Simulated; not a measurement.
# Charge state 0 of V_Si in SiC (F-43m), part 2 of 2

One charge state (0) of a vacancy in SiC (F-43m), run in a cell of 54 host atoms with 1 Si taken out.

Plane-wave PAW DFT, r2SCAN; relaxation and single points of a defect supercell.

So far: The starting structure; Relaxation, r2SCAN.

### 3. Levels and charges at this geometry

Level of this step: plane-wave PAW DFT, r2SCAN; single point of a neutral defect supercell on the structure relaxed with r2SCAN; PAW set soft_1.

This run also reports how far each state near the gap is spread.

The input, q0.point/input.yaml:

```yaml
crystal:
  checkpoint: "../q0.relax.run"
  host: checkpoint
basis:
  ecutwfc: 500
  xc_grid: 2
hamiltonian:
  xc: r2scan
  pseudopotentials: { kind: paw, paw: { folder: soft_1 } }
kpoints:
  mp_grid: { grid: [2, 2, 2], shift: [0.5, 0.5, 0.5] }
scf:
  occupations: { method: fixed }
  max_iter: 80
output:
  forces: true
  eigenvalues: true
  charged_corrections:
    epsilon: 7.06
    static_epsilon: 10.43
    defect_position: [0.333333, 0.666667, 0.666667]
  eigenstates: { localisation: true }
  populations: true
  band_densities: [{ bands: [v1, v1] }, { bands: [c1, c1] }]
  write_density: true
  write_potential: true
  volumetric_format: npy
  elf: true
checkpoint:
  read: "../q0.relax.run"
  write: "../q0.point.run"
  compress: false
  write_wavefunctions: false
  write_every: 100000
```

Run with:

```
> dft run input.yaml --threads 8 --pin off --max-ram 15073MiB --backend cpu --events-out ev --progress --plain --runs-dir out
```

Numbers of over 12 decimals in the logs are rounded to 6 here.

Output:

```text
[...]
crystal.checkpoint: the structure is that of <dir>, a `relax` run, at its step 7: its result, under r2scan at a charge of 0 e; 53 atoms read, 0 with a starting moment; crystal.structure_sha256 for this input is
[...]
Crystal: 53 atoms, lattice volume = 509.401 Å³
Basis set: ecut = 500 eV, 12939 PW (Γ), exchange–correlation on 144×144×144 points (8 copies of the dense FFT grid, shifted against one another)
Bands: 159, of which v1, the nominal top of the filled ones, is band 106 counted from 1 (105 counted from 0)
Symmetry: 1 space group operations
[...]
k-points: 4 of 8 (time reversal used)
[...]
SCF iter   1: F=—  HF=-23415.441929 eV  |F-HF|=—  |Δ(HF+E_count)|=         —  Δρ=2.70e-6  dr2=3.10e-8  dr2_τ=8.09e-10  ethr=4.62e-11  ⟨swp⟩=3.0  Hψ=1489  notcnv=0
[...]
SCF iter   2: F=-23415.441929 eV  HF=-23415.441929 eV  |F-HF|=3.42e-9  |Δ(HF+E_count)|=   7.37e-9  Δρ=1.68e-6  dr2=1.23e-8  dr2_τ=2.68e-10  ethr=1.46e-11  ⟨swp⟩=8.0  Hψ=3340  notcnv=0
SCF 1 converged in 2 iterations: F = -23415.441929 eV  dr2 = 1.23e-8
[...]
SCF converged after 2 iterations
Free energy (F): -23415.441929 eV
[...]
Internal energy: -23415.441929 eV  (E = F + TS)
E sigma→0 (E₀):  -23415.441929 eV
Fermi energy:    10.838963 eV
[...]
--- Forces (eV/Å), atoms counted from 1 ---
  atom   1  Si     0.00104983     0.00090366    -0.00212958
  atom   2  C      0.00017531    -0.00112490     0.00126018
  [... 2 atoms left out ...]
  atom   5  Si    -0.00072578     0.00000146    -0.00032948
  [... 7 atoms left out ...]
  atom  13  Si     0.00261021     0.00309926    -0.00088509
  [... 3 atoms left out ...]
  atom  17  Si     0.00053807     0.00107106     0.00126396
  atom  18  C     -0.00050938    -0.00369208    -0.00017970
  [... 2 atoms left out ...]
  atom  21  Si    -0.00287026     0.00038983    -0.00231599
  [... 7 atoms left out ...]
  atom  29  Si    -0.00078069    -0.00323209     0.00005613
  atom  30  C     -0.00249491     0.00087567    -0.00338229
  [... 2 atoms left out ...]
  atom  33  Si     0.00016633     0.00180618     0.00446597
  atom  34  C      0.00319182    -0.00086389    -0.00205859
  atom  35  C      0.00268469    -0.00119861     0.00188268
  [... 18 atoms left out ...]
  max |Σ_I F_I| component: 8.14e-3 eV/Å
--- Band table (eV) ---
[...]
[... further k-points left out ...]
--- Löwdin populations: 53 sites ---
  site symbol       q [e]
     0     Si      2.8819
     1      C      5.0245
  [... 2 atoms left out ...]
     4     Si      2.8971
  [... 7 atoms left out ...]
    12     Si      2.8971
  [... 3 atoms left out ...]
    16     Si      2.8935
    17      C      4.7902
  [... 2 atoms left out ...]
    20     Si      2.8970
  [... 7 atoms left out ...]
    28     Si      2.8935
    29      C      4.7904
  [... 2 atoms left out ...]
    32     Si      2.8935
    33      C      4.7899
    34      C      4.8026
  [... 18 atoms left out ...]
  spilling = 0.010813 (of n_electrons = 212.000000)
--- Band densities, each state counted as filled ---
  window                                       electrons  max residual (eV)  cut levels
  bands: [v1, v1]                               2.000000             1.6e-9           0
  bands: [c1, c1]                               2.000000             3.6e-5           1
```

Wall time 21 s (8 threads of Arm Neoverse N1, shared host); peak memory 2.2 GiB.

States next to the filling edge at the first k-point, on the run's own zero (eigenstates.tsv). The participation number counts the atoms that a state is spread over, of 53; bands count from 0.

```
spin  band  energy (eV)  occupation  participation  largest share on  share
both   100        9.268        2.00           36.9               C20   0.04
both   101        9.411        2.00           34.9               C53   0.05
both   102        9.411        2.00           34.9               C32   0.05
both   103        9.863        2.00           35.3               C10   0.05
both   104        9.863        2.00           35.3               C10   0.05
both   105       10.839        2.00            4.2               C35   0.47
both   106       11.232        0.00            5.1               C30   0.37
both   107       11.233        0.00            5.1               C34   0.38
both   108       13.201        0.00           48.5               Si9   0.03
both   109       13.223        0.00           48.1               Si9   0.03
both   110       13.223        0.00           48.1               Si9   0.03
```

Under r2SCAN at the first k-point of a 2×2×2 shifted mesh, the highest filled state is spread over 4 of 53 atoms, and the lowest empty one, 0.39 eV above it, is spread over 5 of 53 atoms.

Löwdin populations of the atoms near the centre, and their excess over far atoms of the same element, which can also hold differences between inequivalent host sites (the log counts sites from 0):

```
atom  distance from the centre (Å)  electrons  excess
 C18                          1.91      4.790  -0.215
 C34                          1.91      4.790  -0.216
 C30                          1.92      4.790  -0.215
 C35                          1.94      4.803  -0.203
 Si5                          2.96      2.897   0.012
Si17                          2.96      2.894   0.008
Si21                          2.96      2.897   0.011
Si13                          2.96      2.897   0.012
```

Smooth density of the highest filled band in the ac plane at fractional y = 0.667, through the centre, with atoms of Si within 0.45 Å of it.

Ten steps, logarithmic in the rise over the least value, from '_' (0.000 Å⁻³) to '@' (0.082 Å⁻³), each cell a mean:
```
::..::..__..::::::::------::....______....::--====
==::====::..--====--==++==--..............::--==++
++--++**++----++**++++++++==--::::::::::::::--++++
**--**####++==++##%%##++****==----------==----==**
**==##@@@@##++++##%%@@%%****++==--++++==++==--==++
++==##@@@@%%**==**%%@@@@##++++====++**++++**++--++
====++%%@@%%**====**%%@@%%**==----==++++++++++==--
..::==**####**++====**######++--..--==++====++==::
....--==++++++++======++++++++==::..::--::::----::
__....::--====++******++====----..__..__..........
__....__..::--++##%%%%##++==::..____..____________
__......__..--++##%%@@@@##++--..____......________
__..::::..__..==**##@@@@%%##++::....::::....______
__....::::..__::==++######**++--....::::..________
__..............::--======--::::....::::..________
______________....--++****++==--..........________
______________..::::==++****++++--....____________
____________..::======--====++==--------..________
______________::==++++==------------====--::______
______..______::--++**++==::..::::--==++==--::____
..........____::--==++++==--....::--==++++==--..__
..::::::....__::==++++++----::....::--==++++==--..
..::::::..__....--++**++==::....__..::--======--..
........______....--======--::..____..::::------..
```
Columns run along a (9.0 Å), rows up along c (9.0 Å). Atoms in or near the plane, at fractional coordinates: Si at (0.01, 0.00), Si at (0.00, 0.33), Si at (0.00, 0.67), Si at (0.33, 0.00), Si at (0.33, 0.34), Si at (0.67, 0.00), Si at (0.67, 0.34), Si at (0.67, 0.67).

Smooth density of the lowest empty band in the ac plane at fractional y = 0.667, through the centre, with atoms of Si within 0.45 Å of it.

Ten steps, logarithmic in the rise over the least value, from '_' (0.00 Å⁻³) to '@' (0.16 Å⁻³), each cell a mean:
```
......______..::..::::::........__________........
::..::::....::----..====--..__....____..____..::--
--::--==--::--++++==--++++==..__::..__::::....::--
==::==++++----++####**==++++==..::--::::--::..::==
==--++##**==--==##%%@@##==++++--::====--====--::==
==--==####**----**%%@@@@**--====::==++++--====----
--::--**##**==::--**%%@@%%++::--::==++++----==--::
....::==++++==::..--**####**==::..::====--::----..
____..::--==--::....--==++++==--......--::::....__
______..::::------------------::......__....______
________....::--==++**++--::::..____....__________
__________..::--++**####++--::..____..::..________
__....______..::==++####**++--..____..::..________
____....______..::--==++++==--::____......________
______....______..::------::::..____......________
________________..::========--..__________________
________________..::----====--::....______________
______________..::------::::::::..::::..__________
______________..::======::..____..------..________
______________..::--====--::____..::----::..______
__........____::--====----::..__..::::::--::..____
__....::::..__::==++++==::......__......------::__
__..............--++++++==..________....------::..
______________....::--==--::..________..::::::::..
```
Columns run along a (9.0 Å), rows up along c (9.0 Å). Atoms in or near the plane, at fractional coordinates: Si at (0.01, 0.00), Si at (0.00, 0.33), Si at (0.00, 0.67), Si at (0.33, 0.00), Si at (0.33, 0.34), Si at (0.67, 0.00), Si at (0.67, 0.34), Si at (0.67, 0.67).

ELF in the ac plane at fractional y = 0.667, through the centre, with atoms of Si within 0.45 Å of it. It is the smooth field of the valence electrons, not physical close to the nuclei.

Values, 13 rows by 16 columns, each cell a mean:
```
0.40 0.36 0.39 0.35 0.29 0.37 0.37 0.40 0.31 0.31 0.31 0.39 0.38 0.33 0.33 0.31
0.79 0.86 0.60 0.15 0.19 0.72 0.87 0.70 0.30 0.14 0.53 0.84 0.78 0.40 0.13 0.40
0.78 0.81 0.76 0.45 0.10 0.45 0.76 0.79 0.75 0.44 0.51 0.78 0.74 0.75 0.53 0.41
0.57 0.86 0.77 0.55 0.17 0.12 0.45 0.72 0.87 0.67 0.30 0.70 0.81 0.80 0.80 0.32
0.34 0.40 0.55 0.35 0.12 0.08 0.10 0.25 0.49 0.46 0.29 0.30 0.48 0.51 0.52 0.28
0.72 0.71 0.43 0.12 0.11 0.32 0.39 0.27 0.11 0.16 0.52 0.75 0.64 0.28 0.11 0.36
0.76 0.78 0.74 0.50 0.29 0.68 0.74 0.73 0.63 0.30 0.56 0.79 0.77 0.69 0.36 0.38
0.70 0.81 0.76 0.84 0.41 0.54 0.87 0.81 0.88 0.62 0.36 0.80 0.77 0.80 0.77 0.31
0.35 0.57 0.68 0.70 0.42 0.34 0.47 0.69 0.69 0.59 0.31 0.37 0.65 0.68 0.68 0.31
0.56 0.52 0.33 0.18 0.26 0.51 0.56 0.42 0.22 0.24 0.42 0.58 0.48 0.25 0.18 0.32
0.77 0.83 0.68 0.30 0.23 0.68 0.83 0.74 0.41 0.17 0.51 0.80 0.81 0.57 0.20 0.37
0.77 0.76 0.75 0.78 0.38 0.64 0.81 0.73 0.81 0.52 0.46 0.82 0.74 0.79 0.68 0.36
0.44 0.75 0.77 0.81 0.46 0.36 0.66 0.76 0.79 0.65 0.30 0.55 0.79 0.75 0.77 0.33
```
Columns run along a (9.0 Å), rows up along c (9.0 Å). Atoms in or near the plane, at fractional coordinates: Si at (0.01, 0.00), Si at (0.00, 0.33), Si at (0.00, 0.67), Si at (0.33, 0.00), Si at (0.33, 0.34), Si at (0.67, 0.00), Si at (0.67, 0.34), Si at (0.67, 0.67).

From the caveats of place-levels on the r2SCAN run of this state at a 2×2×2 shifted mesh, each cut to its opening words:

- charge 0: its alignment with the host at atomic sites is doubtful: the mean over the far sites moves by -0.1989 eV from their farther parts to their nearer, more than [...]

### 4. What came out

```yaml
charge: 0
total_moment: none, the run has no spin polarisation
energy_over_the_lowest_state_of_this_charge_uncorrected: 0.09 eV
energy_gained_in_the_first_finished_relaxation_of_this_state_as_set_up: 2.37 eV, from the randomly displaced start
largest_displacement_from_the_ideal_sites: 0.11 Å
atoms_nearest_to_the_centre: C 1.91, C 1.91, C 1.92, C 1.94, Si 2.96, Si 2.96, Si 2.96, Si 2.96, Si 2.97, Si 2.97, Si 2.97, Si 2.97, Si 2.97, Si 2.97 Å
highest_filled_state_at_the_first_k_point: spread over 4 of 53 atoms
lowest_empty_state_at_the_first_k_point: 0.39 eV above it, spread over 5 of 53 atoms
```

What this shows: At charge 0 the cell relaxes by 2.37 eV from its start (a figure that depends in part on that start) in its first finished relaxation; after the last one (r2SCAN) atoms stand up to 0.11 Å from the ideal sites; at the first k-point the highest filled state is spread over 4 of 53 atoms and the lowest empty one lies 0.39 eV above it. place-levels (r2SCAN) holds charge 0 at 2 μB (lowest) and 0 μB (0.09 eV over the lowest), and puts (+1/0) at 0.15 eV and (0/−1) at 0.85 eV above the valence top, with a gap of 1.64 eV. Another run of this charge, with another spin or start, lies 0.09 eV lower under r2SCAN at a 2×2×2 shifted mesh, a margin that sampling or further relaxation can turn. The energy fell by 2.371 eV from the randomly displaced start; against the sites as typed, C35 ends farthest off, by 0.11 Å, once the mean shift is taken out. What this leaves open: the images are only 9.0 Å apart; r2SCAN makes the gap too small and tends to spread out bound carriers.

[Logs are printed without paths, hosts, clocks, repeated set-up lines and the standing remarks that a program may print on its own settings, such as how far it seeks lower states.]

[Hosts, paths, dates, database ids (printed as entryN), source tags and the programs' standing remarks are cut or masked in the printed files.]

[A defect's name tells the site on which it was built; relaxed atoms can leave that site.]

[For some hosts the program warned that the k-mesh of the response run may be too coarse for force constants and the static dielectric constant; such warnings are not shown here.]
